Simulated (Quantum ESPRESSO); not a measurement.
# The (110) face of bcc Ba (4-atom slab): surface electronic structure, part 6 of 6

Aim: the bands that angle-resolved photoemission would see on the (110) face of bcc Ba (4-atom slab), and the vacuum level. Spin–orbit coupling is left out of the bands unless a step names it.

Quantum ESPRESSO 7.5; DFT, PBEsol, plane waves, ultrasoft GBRV pseudopotentials, scalar-relativistic.

So far, work function, upper face (eV): step 4 (planar potential and vacuum level) 2.44; step 8 (other settings: planar potential: mixing_beta = 0.7 and …) 2.44.

### 9. Projected DOS and spectra: mixing_beta = 0.7 and mixing_mode = "plain"

Level of this step: DFT, PBEsol, plane waves, ultrasoft GBRV pseudopotentials, scalar-relativistic; changed: mixing_beta = 0.7, mixing_mode = "plain" (Quantum ESPRESSO).

projwfc.x splits the states by atom and shell, which the spectra need, since each shell has its own cross section.

projwfc.in reads:

```
&projwfc
  prefix = 'pes'
  outdir = './tmp'
  filpdos = 'pes'
  ngauss = 0
  degauss = 0.01102
  DeltaE = 0.05
  Emin = -27.96
  Emax = 14.04
/
```

Started as:

```sh
OMP_NUM_THREADS=1 mpirun -n 4 projwfc.x -in projwfc.in > projwfc.out
```

What it wrote:

```text
[banner, memory and clock lines left out]
Program PROJWFC v.7.5 starts

          URL

     ./tmp/pes.save/

     IMPORTANT: XC functional enforced from input :
     Exchange-correlation= PBESOL
                           (   1   4  10   8   0   0   0)
     Any further DFT definition will be discarded
     Please, verify this is what you really want

     negative rho (up, down):  3.591E-01 0.000E+00

     Gaussian broadening (read from input): ngauss,degauss=   0    0.011020

     Calling projwave ....
     one sub-group per band group will be used

     linear algebra parallelized on   4 procs

  Problem Sizes
  natomwfc =           52
  nx       =           26
  nbnd     =           34
  nkstot   =          100
  npwx     =         3488
  nkb      =          100

     Atomic states used for projection
     (read from pseudopotential files):

     state #   1: atom   1 (Ba ), wfc  1 (l=0 m= 1)
     state #   2: atom   1 (Ba ), wfc  2 (l=1 m= 1)
     state #   3: atom   1 (Ba ), wfc  2 (l=1 m= 2)
     state #   4: atom   1 (Ba ), wfc  2 (l=1 m= 3)
     state #   5: atom   1 (Ba ), wfc  3 (l=2 m= 1)
     state #   6: atom   1 (Ba ), wfc  3 (l=2 m= 2)
     state #   7: atom   1 (Ba ), wfc  3 (l=2 m= 3)
     state #   8: atom   1 (Ba ), wfc  3 (l=2 m= 4)
     state #   9: atom   1 (Ba ), wfc  3 (l=2 m= 5)
     state #  10: atom   1 (Ba ), wfc  4 (l=0 m= 1)
     state #  11: atom   1 (Ba ), wfc  5 (l=1 m= 1)
     state #  12: atom   1 (Ba ), wfc  5 (l=1 m= 2)
     state #  13: atom   1 (Ba ), wfc  5 (l=1 m= 3)
     state #  14: atom   2 (Ba ), wfc  1 (l=0 m= 1)
     state #  15: atom   2 (Ba ), wfc  2 (l=1 m= 1)
     state #  16: atom   2 (Ba ), wfc  2 (l=1 m= 2)
[...]
state #  45: atom   4 (Ba ), wfc  3 (l=2 m= 2)
     state #  46: atom   4 (Ba ), wfc  3 (l=2 m= 3)
     state #  47: atom   4 (Ba ), wfc  3 (l=2 m= 4)
     state #  48: atom   4 (Ba ), wfc  3 (l=2 m= 5)
     state #  49: atom   4 (Ba ), wfc  4 (l=0 m= 1)
     state #  50: atom   4 (Ba ), wfc  5 (l=1 m= 1)
     state #  51: atom   4 (Ba ), wfc  5 (l=1 m= 2)
     state #  52: atom   4 (Ba ), wfc  5 (l=1 m= 3)

 k =   0.0000000000  0.0000000000  0.0000000000
==== e(   1) =   -27.13963 eV ====
     psi = 0.463*[#   1]+0.463*[#  40]+0.018*[#  24]+0.018*[#  37]+0.009*[#  23]
          +0.009*[#  36]+0.004*[#   5]+0.004*[#  44]+0.003*[#  10]+0.003*[#  49]
          +0.001*[#  14]+0.001*[#  27]+0.001*[#  18]+0.001*[#  31]
    |psi|^2 = 1.000
==== e(   2) =   -27.13960 eV ====
     psi = 0.459*[#   1]+0.459*[#  40]+0.030*[#  24]+0.030*[#  37]+0.004*[#   5]
          +0.004*[#  44]+0.003*[#  23]+0.003*[#  36]+0.002*[#  10]+0.002*[#  49]
          +0.001*[#  18]+0.001*[#  31]
    |psi|^2 = 1.000
==== e(   3) =   -26.73001 eV ====
     psi = 0.445*[#  14]+0.445*[#  27]+0.020*[#  11]+0.020*[#  50]+0.019*[#  24]
          +0.019*[#  37]+0.008*[#  10]+0.008*[#  49]+0.005*[#  23]+0.005*[#  36]
          +0.002*[#   5]+0.002*[#  44]
    |psi|^2 = 1.000
==== e(   4) =   -26.70807 eV ====
     psi = 0.449*[#  14]+0.449*[#  27]+0.016*[#  24]+0.016*[#  37]+0.016*[#  11]
          +0.016*[#  50]+0.010*[#  18]+0.010*[#  31]+0.003*[#  10]+0.003*[#  49]
          +0.002*[#   5]+0.002*[#  44]+0.002*[#  23]+0.002*[#  36]+0.001*[#   1]
          +0.001*[#  40]
    |psi|^2 = 1.000
==== e(   5) =   -12.42734 eV ====
     psi = 0.424*[#   2]+0.424*[#  41]+0.053*[#  15]+0.053*[#  28]+0.014*[#  24]
          +0.014*[#  37]+0.006*[#  11]+0.006*[#  50]+0.002*[#  23]+0.002*[#  36]

    |psi|^2 = 1.000
==== e(   6) =   -12.41102 eV ====
     psi = 0.457*[#   2]+0.457*[#  41]+0.027*[#  15]+0.027*[#  28]+0.006*[#  23]
          +0.006*[#  36]+0.005*[#  11]+0.005*[#  24]+0.005*[#  37]+0.005*[#  50]

    |psi|^2 = 1.000
==== e(   7) =   -12.11977 eV ====
     psi = 0.304*[#   4]+0.304*[#  43]+0.152*[#   3]+0.152*[#  42]+0.021*[#  13]
          +0.021*[#  52]+0.010*[#  12]+0.010*[#  51]+0.008*[#  17]+0.008*[#  30]
          +0.004*[#  16]+0.004*[#  29]
    |psi|^2 = 1.000
==== e(   8) =   -12.11837 eV ====
     psi = 0.306*[#   4]+0.306*[#  43]+0.153*[#   3]+0.153*[#  42]+0.021*[#  13]
          +0.021*[#  52]+0.010*[#  12]+0.010*[#  51]+0.005*[#  17]+0.005*[#  30]
          +0.003*[#  16]+0.003*[#  29]
    |psi|^2 = 1.000
==== e(   9) =   -12.04785 eV ====
     psi = 0.316*[#   3]+0.316*[#  42]+0.158*[#   4]+0.158*[#  43]+0.017*[#  12]
          +0.017*[#  51]+0.009*[#  13]+0.009*[#  52]
    |psi|^2 = 1.000
==== e(  10) =   -12.04784 eV ====
     psi = 0.316*[#   3]+0.316*[#  42]+0.158*[#   4]+0.158*[#  43]+0.018*[#  12]
          +0.018*[#  51]+0.009*[#  13]+0.009*[#  52]
    |psi|^2 = 1.000
==== e(  11) =   -11.98245 eV ====
     psi = 0.415*[#  15]+0.415*[#  28]+0.059*[#   2]+0.059*[#  41]+0.008*[#  23]
          +0.008*[#  36]+0.008*[#  24]+0.008*[#  37]+0.005*[#  10]+0.005*[#  49]
          +0.003*[#  11]+0.003*[#  50]
    |psi|^2 = 1.000
==== e(  12) =   -11.77478 eV ====
     psi = 0.304*[#  17]+0.304*[#  30]+0.152*[#  16]+0.152*[#  29]+0.020*[#  26]
          +0.020*[#  39]+0.010*[#  25]+0.010*[#  38]+0.008*[#   4]+0.008*[#  43]
          +0.004*[#   3]+0.004*[#  42]
    |psi|^2 = 1.000
==== e(  13) =   -11.76460 eV ====
     psi = 0.449*[#  15]+0.449*[#  28]+0.027*[#   2]+0.027*[#  41]+0.008*[#  10]
          +0.008*[#  49]+0.007*[#  24]+0.007*[#  37]+0.005*[#  11]+0.005*[#  50]
          +0.003*[#  23]+0.003*[#  36]
    |psi|^2 = 1.000
==== e(  14) =   -11.70079 eV ====
     psi = 0.307*[#  17]+0.307*[#  30]+0.153*[#  16]+0.153*[#  29]+0.020*[#  26]
          +0.020*[#  39]+0.010*[#  25]+0.010*[#  38]+0.006*[#   4]+0.006*[#  43]
          +0.003*[#   3]+0.003*[#  42]
    |psi|^2 = 1.000
==== e(  15) =   -11.66243 eV ====
     psi = 0.317*[#  16]+0.317*[#  29]+0.159*[#  17]+0.159*[#  30]+0.016*[#  25]
          +0.016*[#  38]+0.008*[#  26]+0.008*[#  39]
    |psi|^2 = 1.000
==== e(  16) =   -11.66088 eV ====
     psi = 0.314*[#  16]+0.314*[#  29]+0.157*[#  17]+0.157*[#  30]+0.019*[#  25]
          +0.019*[#  38]+0.009*[#  26]+0.009*[#  39]
    |psi|^2 = 1.000
[...]
+0.020*[#  27]+0.009*[#  11]+0.009*[#  50]+0.008*[#   1]+0.008*[#  40]
          +0.002*[#   2]+0.002*[#  41]+0.002*[#  24]+0.002*[#  37]
[...]
+0.077*[#  37]+0.018*[#   1]+0.018*[#  40]+0.014*[#   5]+0.014*[#  44]
          +0.007*[#  14]+0.007*[#  27]+0.004*[#  15]+0.004*[#  28]+0.002*[#  18]
          +0.002*[#  31]+0.001*[#   2]+0.001*[#  41]
[...]
+0.011*[#  40]+0.006*[#  15]+0.006*[#  28]
[...]
+0.002*[#  14]+0.002*[#  22]+0.002*[#  27]+0.002*[#  35]
[...]
+0.003*[#  27]+0.002*[#  15]+0.002*[#  28]
[...]
+0.028*[#  35]+0.027*[#   9]+0.027*[#  48]
[...]
+0.044*[#  48]+0.011*[#  22]+0.011*[#  35]
[...]
+0.028*[#  48]+0.027*[#  22]+0.027*[#  35]
[...]
+0.002*[#  28]
[...]
+0.044*[#  35]+0.011*[#   9]+0.011*[#  48]
[...]
+0.005*[#  47]+0.002*[#   2]+0.002*[#  41]
[...]
+0.108*[#  32]+0.057*[#   6]+0.057*[#  45]
[...]
+0.002*[#  11]+0.002*[#  50]+0.001*[#   1]+0.001*[#  40]
[...]
+0.094*[#  33]+0.047*[#  19]+0.047*[#  32]
[...]
+0.002*[#  15]+0.002*[#  28]+0.001*[#  18]+0.001*[#  31]
[...]
+0.011*[#  24]+0.011*[#  37]+0.004*[#  11]+0.004*[#  50]
[...]
k =   0.0000000000  0.0757614442  0.0000000000
[...]
+0.001*[#  18]+0.001*[#  31]+0.001*[#  10]+0.001*[#  49]
[...]
+0.003*[#  23]+0.003*[#  36]+0.001*[#   5]+0.001*[#  44]
[...]
+0.002*[#  44]+0.001*[#   1]+0.001*[#  40]
[...]
+0.002*[#  49]
[...]
+0.021*[#  51]+0.004*[#  13]+0.004*[#  52]
[...]
+0.002*[#  23]+0.002*[#  36]
[...]
+0.002*[#   3]+0.002*[#  42]+0.001*[#  13]+0.001*[#  52]
[...]
+0.001*[#   2]+0.001*[#  20]+0.001*[#  33]+0.001*[#  41]
[...]
+0.003*[#  26]+0.003*[#  39]+0.002*[#  20]+0.002*[#  33]
[...]
+0.001*[#  46]
[...]
+0.002*[#  15]+0.002*[#  28]
[...]
+0.001*[#  11]+0.001*[#  50]
[...]
+0.001*[#  45]
[...]
+0.001*[#  32]
[...]
+0.001*[#  28]
[...]
+0.002*[#  37]
[...]
+0.001*[#  41]
[...]
+0.004*[#  23]+0.004*[#  36]
[...]
+0.002*[#   8]+0.002*[#  47]+0.001*[#  23]+0.001*[#  36]
[...]
+0.002*[#  11]+0.002*[#  50]+0.002*[#  13]+0.002*[#  52]
[...]
k =   0.0000000000  0.1515228884  0.0000000000
[...]
+0.002*[#   5]+0.002*[#  44]
[...]
+0.001*[#  26]+0.001*[#  39]+0.001*[#  18]+0.001*[#  31]
[...]
+0.002*[#  13]+0.002*[#  52]+0.001*[#   5]+0.001*[#  44]
[...]
+0.001*[#  17]+0.001*[#  20]+0.001*[#  30]+0.001*[#  33]
[...]
+0.003*[#  11]+0.003*[#  50]
[...]
+0.001*[#  41]+0.001*[#  47]
[...]
+0.001*[#  20]+0.001*[#  33]
[...]
+0.003*[#  30]
[...]
+0.001*[#  43]
[...]
+0.001*[#  41]
[...]
+0.001*[#  35]
[...]
+0.001*[#  30]
[...]
k =   0.0000000000  0.2272843326  0.0000000000
[...]
+0.001*[#  51]
[...]
+0.001*[#  43]
[...]
k =   0.0000000000  0.3030457768  0.0000000000
[...]
k =   0.0000000000  0.3788072210  0.0000000000
[...]
k =   0.0000000000  0.4545686652  0.0000000000
[...]
k =   0.0000000000 -0.5303301095  0.0000000000
[...]
psi = 0.349*[#  17]+0.349*[#  30]+0.044*[#   2
[... cut ...]
.462*[#  41]+0.014*[#  15]+0.014*[#  28]+0.007*[#  16]
[...]
+0.002*[#  42]
[...]
+0.001*[#  38]
[...]
+0.002*[#  32]+0.002*[#  36]+0.001*[#   7]+0.001*[#  46]
[...]
+0.001*[#  33]+0.001*[#   3]+0.001*[#  34]+0.001*[#  42]
[...]
+0.002*[#   3]+0.002*[#  42]+0.001*[#   2]+0.001*[#  41]
[...]
+0.001*[#  15]
[...]
+0.001*[#  14]+0.001*[#  27]
[...]
+0.002*[#  29]+0.002*[#  42]+0.001*[#  26]+0.001*[#  39]
[...]
+0.001*[#  43]+0.001*[#  44]
[...]
+0.001*[#  15]+0.001*[#  28]+0.001*[#  43]
[...]
+0.001*[#  17]+0.001*[#  30]+0.001*[#  50]
[...]
+0.003*[#  43]+0.002*[#  26]+0.002*[#  39]
[...]
+0.001*[#  21]+0.001*[#  34]+0.001*[#  44]
[...]
+0.001*[#  29]+0.001*[#  34]
[...]
+0.002*[#  45]+0.001*[#   9]+0.001*[#  48]+0.001*[#  12]
[...]
+0.002*[#  44]+0.002*[#  50]+0.001*[#  17]+0.001*[#  30]
[...]
+0.002*[#  25]+0.002*[#  38]+0.001*[#  17]+0.001*[#  30]
[...]
+0.002*[#  38]+0.001*[#  13]+0.001*[#  52]
[...]
+0.001*[#   1]+0.001*[#  40]
[...]
k =  -0.5000000000 -0.4798223033  0.0000000000
[...]
+0.002*[#  47]+0.002*[#   5]+0.002*[#  44]
[...]
+0.002*[#  44]+0.001*[#  26]+0.001*[#  39]
[...]
+0.001*[#  52]
[...]
+0.001*[#  25]+0.001*[#  38]
[...]
+0.001*[#  49]
[...]
+0.002*[#  50]
[...]
psi = 0.459*[#   2]+0.459*[#  41]+0.012*[#  15]+0.012*[#  28]+0.008*[#  16]
[...]
+0.002*[#  32]+0.001*[#  22]+0.001*[#  35]
    |psi|^2 = 1.000
==== e(   9) =   -12.25792 eV ====
     psi = 0.448*[#   4]+0.448*[#  43]+0.016*[#  16]+0.016*[#  29]+0.014*[#  15]
[...]
+0.002*[#  52]
    |psi|^2 = 1.000
==== e(  10) =   -12.25244 eV ====
     psi = 0.462*[#   4]+0.462*[#  43]+0.010*[#  16]+0.010*[#  29]+0.007*[#   9]
[...]
+0.002*[#  38]+0.001*[#   8]+0.001*[#  19]+0.001*[#  32]
    |psi|^2 = 1.000
==== e(  11) =   -12.03100 eV ====
     psi = 0.400*[#  16]+0.400*[#  29]+0.027*[#  15]+0.027*[#  28]+0.024*[#  17]
[...]
+0.001*[#  46]
    |psi|^2 = 1.000
==== e(  12) =   -11.99807 eV ====
     psi = 0.437*[#  16]+0.437*[#  29]+0.022*[#   2]+0.022*[#  41]+0.011*[#  15]
[...]
|psi|^2 = 1.000
==== e(  13) =   -11.91019 eV ====
     psi = 0.306*[#  15]+0.306*[#  28]+0.147*[#  17]+0.147*[#  30]+0.011*[#   3]
[...]
+0.005*[#  22]+0.005*[#  35]+0.004*[#  16]+0.004*[#  29]+0.004*[#  12]
          +0.004*[#  51]+0.003*[#   6]+0.003*[#  45]+0.002*[#  24]+0.002*[#  37]
          +0.001*[#  18]+0.001*[#  31]
    |psi|^2 = 1.000
==== e(  14) =   -11.88369 eV ====
     psi = 0.440*[#  17]+0.440*[#  30]+0.024*[#  15]+0.024*[#  28]+0.011*[#  16]
          +0.011*[#  29]+0.007*[#   2]+0.007*[#  41]+0.004*[#  22]+0.004*[#  35]
          +0.003*[#  26]+0.003*[#  39]+0.002*[#   3]+0.002*[#  21]+0.002*[#  23]
          +0.002*[#  34]+0.002*[#  36]+0.002*[#  42]+0.002*[#  19]+0.002*[#  32]
          +0.001*[#   6]+0.001*[#  45]
    |psi|^2 = 1.000
==== e(  15) =   -11.81121 eV ====
     psi = 0.301*[#  17]+0.301*[#  30]+0.116*[#  15]+0.116*[#  28]+0.044*[#  16]
          +0.044*[#  29]+0.016*[#   2]+0.016*[#  41]+0.006*[#  26]+0.006*[#  39]
          +0.004*[#  24]+0.004*[#  37]+0.003*[#  11]+0.003*[#  25]+0.003*[#  38]
          +0.003*[#  50]+0.002*[#  22]+0.002*[#  35]+0.001*[#  10]+0.001*[#  19]
          +0.001*[#  32]+0.001*[#  49]
    |psi|^2 = 1.000
==== e(  16) =   -11.75890 eV ====
     psi = 0.422*[#  15]+0.422*[#  28]+0.028*[#  17]+0.028*[#  30]+0.01
```

The job ended after 3.7 s (4 MPI ranks of Intel Xeon 6975P-C (Granite Rapids), shared host).

This step gave:

- DOS at the Fermi level: 5.231 states/eV/cell

Maxima picked by a test of local sharpness, so broad peaks and shoulders can be missing; peaks within 0.45 eV of a curve's cut are left out. Valence peaks, by row:

```
photon energy (eV)  binding energy (eV)  height (% of the maximum within 13 eV)  main shell  its share (%)
              21.2               0.2284                                     100       Ba 5d          99.02
               150                28.98                                   197.9       Ba 5s          99.04
               150                14.18                                   655.9       Ba 5p          99.45
               150               0.2784                                   61.29       Ba 5d          83.98
              1487                28.93                                   132.5       Ba 5s          98.61
              1487                14.08                                   624.1       Ba 5p           99.4
              1487               0.2784                                   78.74       Ba 5d          91.55
              9252                28.93                                   226.8       Ba 5s          99.34
              9252                14.08                                   620.3       Ba 5p          99.61
              9252               0.2784                                    24.9       Ba 5d          63.22
```

Spectra as before, but with a recipe of its own (widths, and in some runs the light), which changes peak heights and what is resolved: Gaussian 0.15 eV, Lorentzian 0.05 eV plus 0.05 times the binding energy, linear light, analyser at 54.7°, emission 30° from the normal, Fermi edge at 20 K; some photon energies differ too.

The two runs compared:

```
                               quantity  this run  base run  difference
DOS at the Fermi level (states/eV/cell)     5.231    5.2278     0.00320
```

### 10. What came out

| Quantity | Value |
| --- | --- |
| work function | 2.44 eV |

In words: The Fermi level of the (110) face of bcc Ba (4-atom slab) lies 2.44 eV below the vacuum. At 21.2 eV the valence spectrum has its highest listed peak within 10.8 eV at 0.3 eV (Ba 5d). At 1486.7 eV the valence spectrum has its highest listed peak within 13 eV at 0.3 eV (Ba 5d), and the deeper Ba 5p line at 14.2 eV is higher still (without the spin–orbit splitting that a measurement shows). The shell named is the one with most of the intensity, cross sections included, not always the one with most states there. In the main run, from 1486.7 eV towards hard X-rays the Ba 5s share grows by 8 points, as its cross section falls more slowly with photon energy than those of the shells it gains on. Small or evenly spaced maxima in the DOS and spectra can be ripples of the k-mesh or the slab's few quantum-well levels. Spin–orbit coupling is left out, which matters for the heavy atoms here. The slab's own atoms span 10.3 Å, so bulk bands appear as a few quantum-well levels, and states of the two faces can mix.

[Logs are printed without paths, hosts, clocks, repeated set-up lines and the standing remarks that a program may print on its own settings, such as how far it seeks lower states.]

[Hosts, paths, dates, database ids (printed as entryN), source tags and the programs' standing remarks are cut or masked in the printed files.]

[Maps of the electrostatic potential energy from the unnamed code leave out the sawtooth potential of an applied field or a dipole correction, so their vacuum need not be flat; work functions include it.]
